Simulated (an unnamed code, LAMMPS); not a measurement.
# Convergence of a linear-scaling basis for amorphous SiO1.9 (78 atoms)

Wanted: errors and times of a linear-scaling basis for amorphous SiO1.9 (78 atoms). A setting counts as converged where the r.m.s. difference of forces stays under 1 % of the r.m.s. force.

Main program and level: unnamed code; Kohn-Sham DFT, PBE, PAW (set soft_2), plane waves.

### Step 1. The structure

The cell holds 78 atoms: 27 Si and 51 O. Cell: a = 10.502 Å, b = 10.502 Å, c = 10.502 Å, α = 90.0°, β = 90.0°, γ = 90.0°. 78 atoms (27 Si, 51 O) placed at random at 2.26 g/cm³, melted at 5000 K for 10 ps at fixed volume with the Tersoff Si-O potential (Munetoh et al., Comput. Mater. Sci. 39, 334 (2007)). Quenched from 5000 K to 500 K at 20 K/ps and fixed volume, annealed at 2000 K for 50 ps, held 5 ps.

Before any run, some limits are plain. The quench rate of 20 K/ps is orders of magnitude faster than experiment, which tends to freeze in extra defects. The starting topology of bonds comes from the classical model, and needn't be the one that DFT or experiment would give. Sampling is at Γ alone, for a cell whose shortest periodic width is 11 Å.

### Step 2. The classical run that made the cell

A classical potential makes the cell, at a small fraction of what the same run would cost in DFT.

This step: classical MD, Tersoff Si-O potential (Munetoh et al., Comput. Mater. Sci. 39, 334 (2007)) (LAMMPS 22 Jul 2025 - Update 4).

Input file in.lmp:

```
# melt-quench of Si27O51
units metal
atom_style atomic
boundary p p p
region box block 0 10.5018 0 10.5018 0 10.5018
create_box 2 box
mass 1 28.0850   # Si
mass 2 15.9990   # O
create_atoms 1 random 27 56756 NULL overlap 1.77 maxtry 2000
create_atoms 2 random 51 56763 NULL overlap 1.77 maxtry 2000
pair_style tersoff
pair_coeff * * SiO.tersoff Si O
neigh_modify delay 0 every 1 check yes
thermo_style custom step time temp pe press density
thermo_modify norm yes
timestep 0.001
thermo 100
min_style cg
minimize 1e-4 1e-4 200 2000
reset_timestep 0
velocity all create 5000 56757 mom yes dist gaussian
fix lim all nve/limit 0.05
fix lan all langevin 5000 5000 0.1 56758 zero yes
thermo 500
run 1000 post no
unfix lim
unfix lan
thermo 1666
fix md all nvt temp 5000 5000 0.1
run 10000 post no
unfix md
thermo 22500
fix md all nvt temp 5000 500 0.1
run 225000 post no
# [... 10 lines left out ...]
fix md all nvt temp 2000 500 0.1
run 10000 post no
unfix md
thermo 2500
fix md all nvt temp 500 500 0.1
run 5000 post no
unfix md
write_dump all custom glass.dump id type xs ys zs modify sort id
```

Started as:

```console
> lmp -in in.lmp -log none -nocite
```

The program printed:

```text
LAMMPS (22 Jul 2025 - Update 4)
Created orthogonal box = (0 0 0) to (10.5018 10.5018 10.5018)
Created 27 atoms
Created 51 atoms
   Step          Time           Temp          PotEng         Press         Density
         0   0              0             -1.5703703     -187079.12      2.2569913
        79   0.079          0             -3.7737319      6896.9874      2.2569913
Minimization stats:
  Stopping criterion = energy tolerance
  Energy initial, next-to-last, final =
     -1.57037032633969  -3.77338540102369  -3.77373187474321
  Force two-norm initial, final = 84.989415 1.3038921
  Iterations, force evaluations = 79 133
   Step          Time           Temp          PotEng         Press         Density
         0   0              5000          -3.7737319      52790.705      2.2569913
       500   0.5            4250.358      -4.5657288      53773.118      2.2569913
      1000   1              5168.2253     -5.0124314     -19652.515      2.2569913
   Step          Time           Temp          PotEng         Press         Density
      1000   1              5168.2253     -5.0124314     -19652.515      2.2569913
[... 2 lines left out ...]
      4998   4.998          5566.973      -5.6456377     -37877.928      2.2569913
      6664   6.664          4887.973      -5.7562448     -9942.9517      2.2569913
      8330   8.33           4078.5338     -5.6954805     -33828.953      2.2569913
      9996   9.996          5518.348      -5.7516173     -418.42122      2.2569913
[... 1 line left out ...]
   Step          Time           Temp          PotEng         Press         Density
[... 12 lines left out ...]
   Step          Time           Temp          PotEng         Press         Density
[... 4 lines left out ...]
   Step          Time           Temp          PotEng         Press         Density
[... 8 lines left out ...]
   Step          Time           Temp          PotEng         Press         Density
[... 4 lines left out ...]
   Step          Time           Temp          PotEng         Press         Density
    301000   301            536.58606     -6.4717333     -37139.698      2.2569913
    302500   302.5          518.44488     -6.4937823     -32435.484      2.2569913
    305000   305            477.09456     -6.476902      -38089.415      2.2569913
    306000   306            463.61959     -6.4905437     -33399.344      2.2569913
```

### Step 3. Plane-wave single point

The first run uses the default basis; a harder plane-wave run follows as the reference for the support functions.

Input file input.yaml:

```yaml
crystal:
  lattice:
    - [10.5018, 0.0, 0.0]
    - [0.0, 10.5018, 0.0]
    - [0.0, 0.0, 10.5018]
  atoms:
    - { symbol: Si, position: [0.84287, 0.43796, 0.91701] }
    - { symbol: Si, position: [0.38611, 0.49123, 0.1362] }
    - { symbol: Si, position: [0.98658, 0.45888, 0.39804] }
    - { symbol: Si, position: [0.03892, 0.35704, 0.13431] }
    - { symbol: Si, position: [0.4461, 0.90441, 0.68776] }
    - { symbol: Si, position: [0.0182, 0.18224, 0.72267] }
    - { symbol: Si, position: [0.24923, 0.68728, 0.64708] }
    - { symbol: Si, position: [0.7446, 0.56316, 0.56741] }
    - { symbol: Si, position: [0.4305, 0.20135, 0.22204] }
    - { symbol: Si, position: [0.83243, 0.70186, 0.32958] }
    - { symbol: Si, position: [0.9071, 0.09312, 0.95756] }
    - { symbol: Si, position: [0.34102, 0.70759, 0.36407] }
    - { symbol: Si, position: [0.2182, 0.986, 0.30374] }
    - { symbol: Si, position: [0.61331, 0.80095, 0.46638] }
    - { symbol: Si, position: [0.59863, 0.29104, 0.48139] }
    - { symbol: Si, position: [0.72286, 0.20215, 0.74699] }
    - { symbol: Si, position: [0.17859, 0.96203, 0.59202] }
    - { symbol: Si, position: [0.67085, 0.5792, 0.10474] }
    - { symbol: Si, position: [0.1889, 0.1962, 0.93803] }
    - { symbol: Si, position: [0.92048, 0.98978, 0.2535] }
    - { symbol: Si, position: [0.67392, 0.06525, 0.32657] }
    - { symbol: Si, position: [0.48006, 0.09968, 0.92749] }
    - { symbol: Si, position: [0.86211, 0.19725, 0.48487] }
    - { symbol: Si, position: [0.27634, 0.48125, 0.85487] }
    - { symbol: Si, position: [0.03986, 0.47581, 0.6934] }
    - { symbol: Si, position: [0.59562, 0.82945, 0.97841] }
    - { symbol: Si, position: [0.508, 0.64388, 0.75708] }
    - { symbol: O, position: [0.95621, 0.49144, 0.8254] }
    - { symbol: O, position: [0.07377, 0.32563, 0.69363] }
    - { symbol: O, position: [0.89531, 0.06132, 0.10826] }
    - { symbol: O, position: [0.62269, 0.22961, 0.6266] }
    - { symbol: O, position: [0.94919, 0.60716, 0.38053] }
    - { symbol: O, position: [0.88388, 0.3448, 0.43708] }
    - { symbol: O, position: [0.59276, 0.16774, 0.84189] }
    - { symbol: O, position: [0.05894, 0.41035, 0.27384] }
    - { symbol: O, position: [0.67672, 0.43318, 0.49968] }
    - { symbol: O, position: [0.57456, 0.87253, 0.60157] }
    - { symbol: O, position: [0.29998, 0.85249, 0.3063] }
    - { symbol: O, position: [0.29407, 0.50876, 0.00923] }
    - { symbol: O, position: [0.31244, 0.09977, 0.25118] }
    - { symbol: O, position: [0.32808, 0.59, 0.24987] }
    - { symbol: O, position: [0.75981, 0.54503, 0.98532] }
    - { symbol: O, position: [0.36754, 0.34528, 0.19876] }
    - { symbol: O, position: [0.03366, 0.15821, 0.87869] }
    - { symbol: O, position: [0.61643, 0.72864, 0.09073] }
    - { symbol: O, position: [0.4671, 0.97233, 0.83045] }
    - { symbol: O, position: [0.49465, 0.72337, 0.39489] }
    - { symbol: O, position: [0.75398, 0.59888, 0.23135] }
    - { symbol: O, position: [0.92536, 0.07502, 0.39182] }
    - { symbol: O, position: [0.14107, 0.25676, 0.07548] }
    - { symbol: O, position: [0.73662, 0.68775, 0.45583] }
    - { symbol: O, position: [0.64528, 0.62904, 0.67519] }
    - { symbol: O, position: [0.45474, 0.18701, 0.06206] }
    - { symbol: O, position: [0.3889, 0.75121, 0.70416] }
    - { symbol: O, position: [0.67339, 0.91795, 0.38025] }
    - { symbol: O, position: [0.78275, 0.10695, 0.86531] }
    - { symbol: O, position: [0.54034, 0.49821, 0.09707] }
    - { symbol: O, position: [0.52444, 0.76638, 0.85879] }
    - { symbol: O, position: [0.08111, 0.97584, 0.22689] }
    - { symbol: O, position: [0.05839, 0.48776, 0.53475] }
    - { symbol: O, position: [0.09216, 0.05322, 0.68276] }
    - { symbol: O, position: [0.71714, 0.18173, 0.43415] }
    - { symbol: O, position: [0.4181, 0.5211, 0.7944] }
    - { symbol: O, position: [0.15845, 0.80981, 0.62154] }
    - { symbol: O, position: [0.87822, 0.19585, 0.6518] }
    - { symbol: O, position: [0.27596, 0.65738, 0.49591] }
    - { symbol: O, position: [0.9121, 0.3829, 0.05176] }
    - { symbol: O, position: [0.15737, 0.01107, 0.44443] }
    - { symbol: O, position: [0.33161, 0.97614, 0.62728] }
    - { symbol: O, position: [0.48187, 0.25692, 0.37573] }
    - { symbol: O, position: [0.32031, 0.11497, 0.91797] }
    - { symbol: O, position: [0.55848, 0.9815, 0.00146] }
    - { symbol: O, position: [0.74567, 0.34828, 0.83253] }
    - { symbol: O, position: [0.89335, 0.5489, 0.61813] }
    - { symbol: O, position: [0.56755, 0.12075, 0.23014] }
    - { symbol: O, position: [0.21435, 0.33464, 0.85935] }
    - { symbol: O, position: [0.19235, 0.55117, 0.73133] }
    - { symbol: O, position: [0.88356, 0.84015, 0.27009] }
kpoints:
  mp_grid: { grid: [1, 1, 1] }
hamiltonian:
  xc: pbe
scf:
  occupations: { method: gaussian, width: 0.05 }
output:
  forces: true
  stress: true
  populations: true
  dos:
    method: { smearing: { sigma: 0.1 } }
    de: 0.1
    projected: { site_lists: { O: [O], Si: [Si] } }
  eigenvalues: true
  write_density: true
  write_potential: true
  volumetric_format: npy
```

Started as:

```console
> dft run input.yaml --threads 4 --pin off --max-ram 8192MiB --backend cpu --events-out ev --progress --plain --runs-dir out
```

The program printed:

```text
Engine: dft, x86_64-unknown-linux-gnu
Pseudopotentials: kind: paw
Pseudopotential: Si, paw, valence charge 4, recommended cutoff 420 eV (normal), Si.paw
Pseudopotential: O, paw, valence charge 6, recommended cutoff 420 eV (normal), O.paw
[... 5 lines on functional and potentials left out ...]
Crystal: 78 atoms, lattice volume = 1158.220 Å³
Basis set: ecut = 420 eV, 22647 PW (Γ), exchange–correlation on 144×144×144 points (8 copies of the dense FFT grid, shifted against one another)
Bands: 285, of which v1, the nominal top of the filled ones, is band 207 counted from 1 (206 counted from 0)
Symmetry: 1 space group operations
Space group: P1 (ITA 1), of the structure as read, at distance tolerance 1.1e-4 Å
k-points: 1
[... 5 lines on functional and potentials left out ...]
Initial density: superposition of atomic densities (neutral atoms: chi_scale 0, normalization atom), corrected by the library's trained network
Initial wavefunctions: pseudopotential atomic-orbital guess
Functional: x = pbe(κ = 0.804, μ = 0.219515), c = pbe(β = 0.066725)
SCF iter   1: F=—  HF=-46149.249335 eV  |F-HF|=—  |Δ(HF+E_count)|=         —  Δρ=1.47e-2  dr2=9.04e0  ethr=1.77e-3  ⟨swp⟩=6.0  Hψ=1370  notcnv=0  defer=35
preconditioner: auto → Resta (q_TF=auto, 2.298 Å⁻¹)  ε∞=3.1  [insulator: Δε(μ)=0.186 eV  Ē_g=15.168 eV  σ=0.050 eV  W_gap=0.99  n_scr=250 (ndim 8)  ℏωp=22.2 eV  f_vac=0.228  D(μ)=1.39/eV (n_scr^D=0)  ε∞_Penn≈3.1]
SCF iter   2: F=—  HF=-46149.370063 eV  |F-HF|=—  |Δ(HF+E_count)|=   1.21e-1  Δρ=1.46e-2  dr2=5.88e0  ethr=1.77e-3  ⟨swp⟩=3.0  Hψ=349  notcnv=0  defer=68
SCF iter   3: F=—  HF=-46148.442562 eV  |F-HF|=—  |Δ(HF+E_count)|=   9.28e-1  Δρ=6.92e-3  dr2=1.54e0  ethr=1.42e-3  ⟨swp⟩=2.0  Hψ=338  notcnv=0  defer=67
SCF iter   4: F=—  HF=-46148.351923 eV  |F-HF|=—  |Δ(HF+E_count)|=   9.06e-2  Δρ=4.24e-3  dr2=7.75e-1  ethr=3.72e-4  ⟨swp⟩=2.0  Hψ=229  notcnv=0  defer=68
SCF iter   5: F=—  HF=-46148.312974 eV  |F-HF|=—  |Δ(HF+E_count)|=   3.89e-2  Δρ=4.80e-3  dr2=1.04e0  ethr=1.87e-4  ⟨swp⟩=2.0  Hψ=329  notcnv=0  defer=68
SCF iter   6: F=—  HF=-46148.374038 eV  |F-HF|=—  |Δ(HF+E_count)|=   6.11e-2  Δρ=5.37e-3  dr2=1.14e0  ethr=1.87e-4  ⟨swp⟩=2.0  Hψ=228  notcnv=0  defer=68
SCF iter   7: F=—  HF=-46148.326534 eV  |F-HF|=—  |Δ(HF+E_count)|=   4.75e-2  Δρ=4.43e-3  dr2=7.99e-1  ethr=1.87e-4  ⟨swp⟩=1.0  Hψ=217  notcnv=0  defer=68
SCF iter   8: F=—  HF=-46148.276860 eV  |F-HF|=—  |Δ(HF+E_count)|=   4.97e-2  Δρ=9.69e-4  dr2=3.23e-2  ethr=1.87e-4  ⟨swp⟩=2.0  Hψ=218  notcnv=0  defer=68
SCF iter   9: F=—  HF=-46148.279641 eV  |F-HF|=—  |Δ(HF+E_count)|=   2.78e-3  Δρ=1.88e-3  dr2=1.46e-1  ethr=7.81e-6  ⟨swp⟩=2.0  Hψ=218  notcnv=0  defer=68
SCF iter  10: F=—  HF=-46148.277059 eV  |F-HF|=—  |Δ(HF+E_count)|=   2.58e-3  Δρ=9.94e-4  dr2=4.10e-2  ethr=7.81e-6  ⟨swp⟩=1.0  Hψ=328  notcnv=0  defer=68
SCF iter  11: F=—  HF=-46148.276004 eV  |F-HF|=—  |Δ(HF+E_count)|=   1.05e-3  Δρ=4.57e-4  dr2=8.43e-3  ethr=7.81e-6  ⟨swp⟩=1.0  Hψ=217  notcnv=0  defer=68
SCF iter  12: F=—  HF=-46148.275755 eV  |F-HF|=—  |Δ(HF+E_count)|=   2.50e-4  Δρ=3.78e-5  dr2=3.32e-5  ethr=2.04e-6  ⟨swp⟩=1.0  Hψ=217  notcnv=0  defer=68
SCF iter  13: F=—  HF=-46148.277477 eV  |F-HF|=—  |Δ(HF+E_count)|=   1.72e-3  Δρ=5.66e-5  dr2=1.12e-4  ethr=8.02e-9  ⟨swp⟩=2.0  Hψ=425  notcnv=0  defer=68
SCF iter  14: F=—  HF=-46148.277476 eV  |F-HF|=—  |Δ(HF+E_count)|=   1.10e-6  Δρ=2.70e-5  dr2=2.23e-5  ethr=8.02e-9  ⟨swp⟩=2.0  Hψ=221  notcnv=0  defer=68
SCF iter  15: F=—  HF=-46148.277477 eV  |F-HF|=—  |Δ(HF+E_count)|=   6.84e-7  Δρ=6.92e-6  dr2=1.05e-6  ethr=5.39e-9  ⟨swp⟩=2.0  Hψ=223  notcnv=0  defer=68
SCF iter  16: F=—  HF=-46148.277477 eV  |F-HF|=—  |Δ(HF+E_count)|=   6.21e-7  Δρ=3.82e-6  dr2=4.32e-7  ethr=2.54e-10  ⟨swp⟩=3.0  Hψ=329  notcnv=0  defer=68
SCF iter  17: F=—  HF=-46148.277478 eV  |F-HF|=—  |Δ(HF+E_count)|=   2.81e-7  Δρ=2.46e-6  dr2=2.15e-7  ethr=1.04e-10  ⟨swp⟩=3.0  Hψ=317  notcnv=0  defer=68
SCF iter  18: F=-46148.277478 eV  HF=-46148.277478 eV  |F-HF|=1.67e-9  |Δ(HF+E_count)|=   4.84e-8  Δρ=8.82e-7  dr2=1.79e-8  ethr=2.42e-11  ⟨swp⟩=20.0  Hψ=2527  notcnv=0
SCF 1 converged in 18 iterations: F = -46148.277478 eV  dr2 = 1.79e-8
  greatest PAW one-centre occupation: 0.878 electrons in one spin orbital (limit 2), on the O atom at site 43 (counted from 0), in its partial waves of l = 0
WARN: The input density's exchange-correlation potential varies sharply where the density is thin. Do not read a vacuum level from v_tot or v_xc, or from such a field of the output density. On a cell that repeats whose density bears no net charge and no dipole along the vacuum's axis use v_es (v_loc + v_h of the components); [...]
SCF converged after 18 iterations
Free energy (F): -46148.277478 eV
Harris-Foulkes:  -46148.277478 eV  (|F-HF|=1.67e-9)
Internal energy: -46148.245734 eV  (E = F + TS)
E sigma→0 (E₀):  -46148.261606 eV
Entropy (-TS):   -0.031744 eV (-0.407 meV/atom)
Fermi energy:    5.839435 eV
--- Per-component energies (eV) ---
  E_band       = -2215.125925
  E_kinetic    = 10268.542876
  E_local      = -33745.144150  (includes V_loc(G=0)·N_el)
  E_nonlocal   = 3080.479956
  E_hartree    = 13105.334688
  E_xc         = -5275.154211
  E_vxc        = -6096.526240  (∫ρ·V_xc dr)
  E_paw        = -21943.351365  (= ΣΔE_a)
  E_vpaw       = -1933.282448  (= ΣTr[D̂ρ^β])
  E_aug_tail   = 0.128881  (compensation charges beyond the density's cutoff)
  E_ewald      = -11639.082408
  E_smearing   = -0.031744  (= −TS)
  E_closure    = 0.000000  (closes the sum)
  Σ components = -46148.277478   (vs F -46148.277478, Δ=0.00e0)
--- Forces (eV/Å), atoms counted from 1 ---
  atom   1  Si    -0.12896415    -1.03438588    -1.33797188
  atom   2  Si    -0.38570460    -2.25256242     2.20221765
  atom   3  Si     0.53421556     0.68518067     4.59022491
  atom   4  Si     0.95275064    -0.00792819    -2.09186800
  atom   5  Si     2.04911975     2.25817363     4.66655016
  atom   6  Si     2.56152946     1.52588208    -1.54733088
  atom   7  Si    -0.52057399     0.52862179    -2.29877339
  atom   8  Si     1.39359837    -2.46404292     2.40358551
  atom   9  Si     0.27851483     0.10733852    -2.49864655
  atom  10  Si     2.52419303    -1.29006894    -3.57461668
  atom  11  Si    -2.44311075    -3.86407488     1.30805784
  atom  12  Si     0.21163903    -0.33368829    -2.59729204
  atom  13  Si    -0.39961481     0.80603762    -1.24971354
  atom  14  Si    -2.33498317     1.39859990    -0.95521331
[...]
atom  77  O     -1.24590729     0.59635617     0.15121117
  atom  78  O     -0.94010160    -3.83927366     1.14953787
  max |Σ_I F_I| component: 5.41e-5 eV/Å
--- Stress (GPa, compression-positive) ---
        2.340959      -1.751575       0.899516
       -1.751576      -2.312712      -1.062023
        0.899515      -1.062023       2.402163
  P = ⅓ Tr σ = 0.8101 GPa (8.101 kbar)
--- Band table (eV) ---
  k-point 0: bands = ["-19.8992", "-19.8349", "-19.5128", "-19.4479", [... 269 levels ...], "11.7349", "11.8058", "11.8630", "11.8829", "11.9651", "12.0061", "12.0408", "12.1122", "12.1762", "12.2285", "12.2894", "12.3041"]
--- Löwdin populations: 78 sites ---
  site symbol       q [e]
     0     Si      2.2880
     1     Si      2.2798
     2     Si      2.2482
[...]
77      O      6.7380
  spilling = 0.014089 (of n_electrons = 414.000000)
```

It took 9.8 s on 4 threads of AMD EPYC 9R14 (Zen 4), shared host; peak memory 1.3 GiB.

In the SCF lines HF is the Harris–Foulkes energy and dr2 the Hartree energy of the density residual, in eV; the loop may stop once dr2 is under the threshold and the program's other checks hold. Hψ counts applications of the Hamiltonian.

The program notes that the exchange-correlation potential is rough where the density is thin.

The run gave:

```yaml
free_energy: -46148.2775 eV
free_energy_per_atom: -591.6446 eV/atom
scf_cycles: 18
pressure: 0.8101 GPa
r_m_s_force_component: 1.865 eV/Å
longest_force: 7.989 eV/Å
fermi_energy: 5.839 eV
levels_partly_filled_by_over_2_per_cent: 2
spilling_of_the_projection: 0.01409
```

The r.m.s. force component of 1.9 eV/Å and the pressure of 0.81 GPa set the scale for the differences below.

(Part 1 of 4 ends here.)

[Long decimals in the printed logs are rounded to 6 places.]

[Logs are printed without paths, hosts, clocks, repeated set-up lines and the standing remarks that a program may print on its own settings, such as how far it seeks lower states.]

[Hosts, paths, dates, database ids (printed as entryN), source tags and the programs' standing remarks are cut or masked in the printed files.]
